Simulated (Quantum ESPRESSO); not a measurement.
## CrTe2: which magnetic order is lowest

A self-consistent run ends on one state, which hangs on the start. Several orders of CrTe2 are started in Quantum ESPRESSO and their energies compared.

Program: Quantum ESPRESSO 7.5. Level of theory: LDA; plane waves with GBRV 1.5 LDA potentials, no spin-orbit coupling. Results are calculated unless marked as measured.

## Step 1: The starting structure

The structure is trigonal, space group P-3m1 (No. 164). Conventional cell: a = 3.863 Å, b = 3.863 Å, c = 6.200 Å, α = 90.00°, β = 90.00°, γ = 120.00°. Nearest to Cr lie 6 Te at 2.71 Å. Nearest to Te lie 3 Cr at 2.71 Å. Farther neighbours and most contacts between anions are not listed.

As a file:

```cif
data_structure
_symmetry_space_group_name_H-M 'P-3m1'
_symmetry_Int_Tables_number 164
_cell_length_a 3.8633
_cell_length_b 3.8633
_cell_length_c 6.1996
_cell_angle_alpha 90.000
_cell_angle_beta 90.000
_cell_angle_gamma 120.000
_cell_volume 80.13
loop_
_atom_site_label
_atom_site_type_symbol
_atom_site_symmetry_multiplicity
_atom_site_Wyckoff_symbol
_atom_site_fract_x
_atom_site_fract_y
_atom_site_fract_z
_atom_site_occupancy
Cr1 Cr 1 b 0.00000 0.00000 0.50000 1
Te1 Te 2 d 0.33333 0.66667 0.25212 1
```

The cell comes from Materials Project 2023-11-01, a database of computed structures, and need not be the stable phase.

## Step 2: Run 1 (ferro +)

The signs are those of the starting moments on the seeded atoms, the atoms that are given a moment.

pw.in reads:

```
&CONTROL
  calculation = 'scf'
  prefix = 'pwscf'
  outdir = './tmp'
  pseudo_dir = './pseudo'
  disk_io = 'nowf'
/
&SYSTEM
  ibrav = 0
  celldm(1) = 8
  nat = 3
  ntyp = 2
  ecutwfc = 40
  ecutrho = 280
  nbnd = 22
  occupations = 'smearing'
  smearing = 'fd'
  degauss = 0.00367493
  nspin = 2
  starting_magnetization(1) = 0.2143
  starting_magnetization(2) = 0
/
&ELECTRONS
  conv_thr = 6d-09
  electron_maxstep = 150
  mixing_beta = 0.3
/
ATOMIC_SPECIES
Cr     51.9961 cr_lda_v1.5.uspp.F.UPF
Te    127.6000 te_lda_v1.uspp.F.UPF
CELL_PARAMETERS alat
   0.9125628217029    0.0000000000000    0.0000000000000
  -0.4562814108632    0.7903025861580    0.0000000000000
   0.0000000000000    0.0000000000000    1.4644322082627
ATOMIC_POSITIONS crystal
Cr      0.0000000000    0.0000000000    0.5000000000
Te      0.3333333300    0.6666666700    0.2521245300
Te      0.6666666700    0.3333333300    0.7478754700
K_POINTS automatic
6 6 6 0 0 0
```

On the command line:

```console
> OMP_NUM_THREADS=1 mpirun -n 4 pw.x -nk 4 -in pw.in > pw.out
```

The program printed:

```text
Program PWSCF v.7.5 starts

     Message from routine setup:
     using ibrav=0 with symmetry is DISCOURAGED, use correct ibrav instead

     K-points division:     npool     =       4
     Subspace diagonalization in iterative solution of the eigenvalue problem:

     G-vector sticks info
     --------------------
     sticks:   dense  smooth     PW     G-vecs:    dense   smooth      PW
     Sum        1039     583    187                42873    18485    3043

     Using Slab Decomposition

     bravais-lattice index     =            0
     lattice parameter (alat)  =       8.0000  a.u.
     unit-cell volume          =     540.7486 (a.u.)^3
     number of atoms/cell      =            3
     number of atomic types    =            2
     number of electrons       =        26.00
     number of Kohn-Sham states=           22
     kinetic-energy cutoff     =      40.0000  Ry
     charge density cutoff     =     280.0000  Ry
     scf convergence threshold =      6.0E-09
     mixing beta               =       0.3000
     number of iterations used =            8  plain     mixing
     Exchange-correlation= SLA  PZ   NOGX NOGC
                           (   1   1   0   0   0   0   0)

     celldm(1)=   8.000000  celldm(2)=   0.000000  celldm(3)=   0.000000
     celldm(4)=   0.000000  celldm(5)=   0.000000  celldm(6)=   0.000000

     crystal axes: (cart. coord. in units of alat)
               a(1) = (   0.912563   0.000000   0.000000 )
               a(2) = (  -0.456281   0.790303   0.000000 )
               a(3) = (   0.000000   0.000000   1.464432 )

     reciprocal axes: (cart. coord. in units 2 pi/alat)
               b(1) = (  1.095815  0.632669 -0.000000 )
               b(2) = (  0.000000  1.265338  0.000000 )
               b(3) = (  0.000000 -0.000000  0.682859 )

     PseudoPot. # 1 for Cr read from file:
     cr_lda_v1.5.uspp.F.UPF
     Pseudo is Ultrasoft + core correction, Zval = 14.0
     Generated by new atomic code, or converted to UPF format
     Using radial grid of  857 points,  6 beta functions with:
                l(1) =   0
                l(2) =   0
                l(3) =   1
                l(4) =   1
                l(5) =   2
                l(6) =   2
     Q(r) pseudized with  8 coefficients,  rinner =    0.950   0.950   0.950
                                                       0.950   0.950

     PseudoPot. # 2 for Te read from file:
     te_lda_v1.uspp.F.UPF
     Pseudo is Ultrasoft + core correction, Zval =  6.0
     Generated by new atomic code, or converted to UPF format
     Using radial grid of  891 points,  5 beta functions with:
                l(1) =   0
                l(2) =   0
                l(3) =   1
                l(4) =   1
                l(5) =   2
     Q(r) pseudized with  6 coefficients,  rinner =    1.800   1.800   1.800
                                                       1.800   1.800

     atomic species   valence    mass     pseudopotential
     Cr               14.00    51.99610     Cr( 1.00)
     Te                6.00   127.60000     Te( 1.00)

     Starting magnetic structure
     atomic species   magnetization
     Cr              0.214
     Te              0.000

     12 Sym. Ops., with inversion, found

   Cartesian axes

     site n.     atom                  positions (alat units)
         1        Cr     tau(   1) = (   0.0000000   0.0000000   0.7322161  )
         2        Te     tau(   2) = (  -0.0000000   0.5268684   0.3692193  )
         3        Te     tau(   3) = (   0.4562814   0.2634342   1.0952129  )

     number of k points=    34  Fermi-Dirac smearing, width (Ry)=  0.0037
                       cart. coord. in units 2pi/alat
        k(    1) = (   0.0000000   0.0000000   0.0000000), wk =   0.0046296
        k(    2) = (   0.0000000   0.0000000   0.1138098), wk =   0.0092593
        k(    3) = (   0.0000000   0.0000000   0.2276195), wk =   0.0092593
        k(    4) = (   0.0000000   0.0000000  -0.3414293), wk =   0.0046296
        k(    5) = (   0.0000000   0.2108897   0.0000000), wk =   0.0277778
        [... 29 further k-points ...]

     Dense  grid:    42873 G-vectors     FFT dimensions: (  40,  40,  64)

     Smooth grid:    18485 G-vectors     FFT dimensions: (  30,  30,  48)

     Generating pointlists ...
     new r_m :   0.2639 (alat units)  2.1114 (a.u.) for type    1
     new r_m :   0.2639 (alat units)  2.1114 (a.u.) for type    2

     Initial potential from superposition of free atoms

     starting charge      24.9996, renormalised to      26.0000

     negative rho (up, down):  7.811E-04 5.028E-04
     Starting wfcs are   18 randomized atomic wfcs +    4 random wfcs

     Self-consistent Calculation

     iteration #  1     ecut=    40.00 Ry     beta= 0.30
     Davidson diagonalization with overlap
     ethr =  1.00E-02,  avg # of iterations =  5.6

     negative rho (up, down):  5.106E-04 8.584E-04

     total energy              =    -228.48317774 Ry
     estimated scf accuracy    <       0.49081806 Ry

     total magnetization       =     2.24 Bohr mag/cell
     absolute magnetization    =     2.83 Bohr mag/cell

     iteration #  2     ecut=    40.00 Ry     beta= 0.30
     Davidson diagonalization with overlap
     ethr =  1.89E-03,  avg # of iterations =  2.0

     negative rho (up, down):  3.086E-04 9.110E-04

     total energy              =    -228.46622398 Ry
     estimated scf accuracy    <       0.82706846 Ry

     total magnetization       =     2.63 Bohr mag/cell
     absolute magnetization    =     3.13 Bohr mag/cell

     iteration #  3     ecut=    40.00 Ry     beta= 0.30
     Davidson diagonalization with overlap
     ethr =  1.89E-03,  avg # of iterations =  1.0

     negative rho (up, down):  9.443E-07 1.167E-03

     total energy              =    -228.56143409 Ry
     estimated scf accuracy    <       0.14378450 Ry

     total magnetization       =     2.26 Bohr mag/cell
     absolute magnetization    =     3.02 Bohr mag/cell

     [... further iterations left out ...]

     iteration #  9     ecut=    40.00 Ry     beta= 0.30
     Davidson diagonalization with overlap
     ethr =  9.69E-09,  avg # of iterations =  1.9

     negative rho (up, down):  0.000E+00 1.627E-03

     total energy              =    -228.57507217 Ry
     estimated scf accuracy    <       0.00000035 Ry

     total magnetization       =     2.40 Bohr mag/cell
     absolute magnetization    =     3.30 Bohr mag/cell

     iteration # 10     ecut=    40.00 Ry     beta= 0.30
     Davidson diagonalization with overlap
     ethr =  1.36E-09,  avg # of iterations =  2.1

     negative rho (up, down):  0.000E+00 1.628E-03

     total energy              =    -228.57507228 Ry
     estimated scf accuracy    <       0.00000006 Ry

     total magnetization       =     2.40 Bohr mag/cell
     absolute magnetization    =     3.30 Bohr mag/cell

     iteration # 11     ecut=    40.00 Ry     beta= 0.30
     Davidson diagonalization with overlap
     ethr =  2.47E-10,  avg # of iterations =  2.5

     negative rho (up, down):  0.000E+00 1.628E-03

     total energy              =    -228.57507233 Ry
     estimated scf accuracy    <       0.00000001 Ry

     total magnetization       =     2.40 Bohr mag/cell
     absolute magnetization    =     3.31 Bohr mag/cell

     iteration # 12     ecut=    40.00 Ry     beta= 0.30
     Davidson diagonalization with overlap
     ethr =  5.49E-11,  avg # of iterations =  2.2

     negative rho (up, down):  0.000E+00 1.628E-03

     Magnetic moment per site  (integrated on atomic sphere of radius R)
     atom   1 (R=0.264)  charge= 12.5095  magn=  2.6381
     atom   2 (R=0.264)  charge=  3.1630  magn= -0.1403
     atom   3 (R=0.264)  charge=  3.1630  magn= -0.1403

     End of self-consistent calculation

     [... lines left out ...]
     the Fermi energy is     7.1032 ev

!    total energy              =    -228.57507233 Ry
     estimated scf accuracy    <          6.5E-10 Ry
     smearing contrib. (-TS)   =      -0.00118440 Ry
     internal energy E=F+TS    =    -228.57388793 Ry

     The total energy is F=E-TS. E is the sum of the following terms:
     one-electron contribution =    -150.48139009 Ry
     hartree contribution      =      83.59863898 Ry
     xc contribution           =     -51.02432178 Ry
     ewald contribution        =    -110.66681504 Ry

     total magnetization       =     2.40 Bohr mag/cell
     absolute magnetization    =     3.31 Bohr mag/cell

     convergence has been achieved in  12 iterations

=------------------------------------------------------------------------------=
   JOB DONE.
=------------------------------------------------------------------------------=
```

Elapsed: 30 s, on 4 MPI ranks of Arm Neoverse N1, shared host; peak memory 0.45 GiB.

Spin moment in the atom's sphere by atom:

| atom | spin moment in the atom's sphere (μB) |
| --- | --- |
| Cr1 | 2.64 |
| Te2 | -0.14 |
| Te3 | -0.14 |

Read from the output:

- smearing term TS: 0.01611 eV
- magnetization: 2.405 μB
- absolute magnetization: 3.306 μB
- final state: ferromagnetic

## Step 3: Start 2: antiferro q=(0,1/2,1/2) +−

The cell is doubled to 6 atoms to hold this order. The wavevector q is in fractions of the reciprocal vectors of the crystal's primitive cell, as the cells of these inputs are built from it; moments change sign between cells as cos(2π q·R).

pw.in reads:

```
&CONTROL
  calculation = 'scf'
  prefix = 'pwscf'
  outdir = './tmp'
  pseudo_dir = './pseudo'
  disk_io = 'nowf'
/
&SYSTEM
  ibrav = 0
  celldm(1) = 8
  nat = 6
  ntyp = 3
  ecutwfc = 40
  ecutrho = 280
  nbnd = 36
  occupations = 'smearing'
  smearing = 'fd'
  degauss = 0.00367493
  nspin = 2
  starting_magnetization(1) = 0.2143
  starting_magnetization(2) = -0.2143
  starting_magnetization(3) = 0
/
&ELECTRONS
  conv_thr = 1.2d-08
  electron_maxstep = 150
  mixing_beta = 0.3
/
ATOMIC_SPECIES
Cr1    51.9961 cr_lda_v1.5.uspp.F.UPF
Cr2    51.9961 cr_lda_v1.5.uspp.F.UPF
Te    127.6000 te_lda_v1.uspp.F.UPF
CELL_PARAMETERS alat
   0.9125628217029    0.0000000000000    0.0000000000000
  -0.9125628217265    1.5806051723159    0.0000000000000
  -0.4562814108632    0.7903025861580    1.4644322082627
ATOMIC_POSITIONS crystal
Cr1     0.0000000000    0.7500000000    0.5000000000
Cr2     0.0000000000    0.2500000000    0.5000000000
Te      0.3333333300    0.2072710700    0.2521245300
Te      0.3333333300    0.7072710700    0.2521245300
Te      0.6666666700    0.7927289300    0.7478754700
Te      0.6666666700    0.2927289300    0.7478754700
K_POINTS automatic
6 3 6 0 0 0
```

The program printed:

```text
[banner, memory and clock lines left out]
Program PWSCF v.7.5 starts

     Message from routine setup:
     using ibrav=0 with symmetry is DISCOURAGED, use correct ibrav instead

     bravais-lattice index     =            0
     lattice parameter (alat)  =       8.0000  a.u.
     unit-cell volume          =    1081.4972 (a.u.)^3
     number of atoms/cell      =            6
     number of atomic types    =            3
     number of electrons       =        52.00
     number of Kohn-Sham states=           36
     kinetic-energy cutoff     =      40.0000  Ry
     charge density cutoff     =     280.0000  Ry
     scf convergence threshold =      1.2E-08
     mixing beta               =       0.3000
     number of iterations used =            8  plain     mixing
     Exchange-correlation= SLA  PZ   NOGX NOGC
                           (   1   1   0   0   0   0   0)

     celldm(1)=   8.000000  celldm(2)=   0.000000  celldm(3)=   0.000000
     celldm(4)=   0.000000  celldm(5)=   0.000000  celldm(6)=   0.000000

     crystal axes: (cart. coord. in units of alat)
               a(1) = (   0.912563   0.000000   0.000000 )
               a(2) = (  -0.912563   1.580605   0.000000 )
               a(3) = (  -0.456281   0.790303   1.464432 )

     reciprocal axes: (cart. coord. in units 2 pi/alat)
               b(1) = (  1.095815  0.632669 -0.000000 )
               b(2) = (  0.000000  0.632669 -0.341429 )
               b(3) = (  0.000000 -0.000000  0.682859 )

     PseudoPot. # 1 for Cr read from file:
     cr_lda_v1.5.uspp.F.UPF
     Pseudo is Ultrasoft + core correction, Zval = 14.0

     PseudoPot. # 2 for Cr read from file:
     cr_lda_v1.5.uspp.F.UPF
     Pseudo is Ultrasoft + core correction, Zval = 14.0

     PseudoPot. # 3 for Te read from file:
     te_lda_v1.uspp.F.UPF
     Pseudo is Ultrasoft + core correction, Zval =  6.0

     atomic species   valence    mass     pseudopotential
     Cr1              14.00    51.99610     Cr( 1.00)
     Cr2              14.00    51.99610     Cr( 1.00)
     Te                6.00   127.60000     Te( 1.00)

     Starting magnetic structure
     atomic species   magnetization
     Cr1             0.214
     Cr2            -0.214
     Te              0.000

      4 Sym. Ops., with inversion, found ( 2 have fractional translation)

   Cartesian axes

     site n.     atom                  positions (alat units)
         1        Cr1    tau(   1) = (  -0.9125628   1.5806052   0.7322161  )
         2        Cr2    tau(   2) = (  -0.4562814   0.7903026   0.7322161  )
         3        Te     tau(   3) = (  -0.0000000   0.5268684   0.3692193  )
         4        Te     tau(   4) = (  -0.4562814   1.3171710   0.3692193  )
         5        Te     tau(   5) = (  -0.4562814   1.8440394   1.0952129  )
         6        Te     tau(   6) = (   0.0000000   1.0537368   1.0952129  )

     number of k points=    34  Fermi-Dirac smearing, width (Ry)=  0.0037
                       cart. coord. in units 2pi/alat
        k(    1) = (   0.0000000   0.0000000   0.0000000), wk =   0.0092593
        k(    2) = (   0.0000000   0.0000000   0.1138098), wk =   0.0185185
        k(    3) = (   0.0000000   0.0000000   0.2276195), wk =   0.0185185
        k(    4) = (   0.0000000   0.0000000  -0.3414293), wk =   0.0092593
        k(    5) = (   0.0000000   0.2108897  -0.1138098), wk =   0.0185185
        [... 29 further k-points ...]

     Dense  grid:    85649 G-vectors     FFT dimensions: (  40,  80,  75)

     Smooth grid:    36973 G-vectors     FFT dimensions: (  30,  60,  60)

     Generating pointlists ...
     new r_m :   0.2639 (alat units)  2.1114 (a.u.) for type    1
     new r_m :   0.2639 (alat units)  2.1114 (a.u.) for type    2
     new r_m :   0.2639 (alat units)  2.1114 (a.u.) for type    3

     Initial potential from superposition of free atoms

     starting charge      49.9992, renormalised to      52.0000

     negative rho (up, down):  3.736E-04 3.736E-04
     Starting wfcs are   36 randomized atomic wfcs

     Self-consistent Calculation

     iteration #  1     ecut=    40.00 Ry     beta= 0.30
     Davidson diagonalization with overlap
     ethr =  1.00E-02,  avg # of iterations =  4.5

     negative rho (up, down):  7.128E-04 7.124E-04

     total energy              =    -456.98155070 Ry
     estimated scf accuracy    <       0.90048910 Ry

     total magnetization       =    -0.00 Bohr mag/cell
     absolute magnetization    =     5.26 Bohr mag/cell

     iteration #  2     ecut=    40.00 Ry     beta= 0.30
     Davidson diagonalization with overlap
     ethr =  1.73E-03,  avg # of iterations =  2.1

     negative rho (up, down):  7.930E-04 7.918E-04

     total energy              =    -456.94837988 Ry
     estimated scf accuracy    <       1.53841873 Ry

     total magnetization       =    -0.00 Bohr mag/cell
     absolute magnetization    =     6.04 Bohr mag/cell

     [... further iterations left out ...]

     iteration # 12     ecut=    40.00 Ry     beta= 0.30
     Davidson diagonalization with overlap
     ethr =  3.51E-10,  avg # of iterations =  2.5

     negative rho (up, down):  2.437E-03 2.437E-03

     total energy              =    -457.14039850 Ry
     estimated scf accuracy    <       0.00000008 Ry

     total magnetization       =    -0.00 Bohr mag/cell
     absolute magnetization    =     6.01 Bohr mag/cell

     iteration # 13     ecut=    40.00 Ry     beta= 0.30
     Davidson diagonalization with overlap
     ethr =  1.47E-10,  avg # of iterations =  2.2

     negative rho (up, down):  2.437E-03 2.437E-03

     Magnetic moment per site  (integrated on atomic sphere of radius R)
     atom   1 (R=0.264)  charge= 12.5115  magn=  2.5803
     atom   2 (R=0.264)  charge= 12.5115  magn= -2.5804
     atom   3 (R=0.264)  charge=  3.1619  magn=  0.0179
     atom   4 (R=0.264)  charge=  3.1619  magn= -0.0179
     atom   5 (R=0.264)  charge=  3.1619  magn= -0.0179
     atom   6 (R=0.264)  charge=  3.1619  magn=  0.0179

     End of self-consistent calculation

     [... lines left out ...]
     the Fermi energy is     7.1685 ev

!    total energy              =    -457.14039853 Ry
     estimated scf accuracy    <          8.7E-09 Ry
     smearing contrib. (-TS)   =      -0.00206322 Ry
     internal energy E=F+TS    =    -457.13833531 Ry

     The total energy is F=E-TS. E is the sum of the following terms:
     one-electron contribution =    -300.96435023 Ry
     hartree contribution      =     167.19944523 Ry
     xc contribution           =    -102.03980023 Ry
     ewald contribution        =    -221.33363008 Ry

     total magnetization       =    -0.00 Bohr mag/cell
     absolute magnetization    =     6.01 Bohr mag/cell

     convergence has been achieved in  13 iterations
```

The job ended after 2.2 min (4 MPI ranks; peak memory 0.96 GiB; 8.8 min of CPU time).

Spin moment in the atom's sphere by atom:

| atom | spin moment in the atom's sphere (μB) |
| --- | --- |
| Cr1 | 2.58 |
| Cr2 | -2.58 |
| Te3 | 0.02 |
| Te4 | -0.02 |
| Te5 | -0.02 |
| Te6 | 0.02 |

Numbers from this step:

```yaml
smearing_term_ts: 0.02807 eV
magnetization: 0 μB
absolute_magnetization: 6.012 μB
final_state: antiferromagnetic
```

(Part 1 of 2 ends here.)

[Logs and program files are shortened in this print: banners, set-up blocks, solver, clock and traceback lines can be left out without a mark of their own.]

[Logs are printed without paths, hosts, clocks, repeated set-up lines and the standing remarks that a program may print on its own settings, such as how far it seeks lower states.]

[Hosts, paths, dates, database ids (printed as entryN), source tags and the programs' standing remarks are cut or masked in the printed files.]

[Where a cell is said to come from a database of computed structures, the database is the Materials Project.]
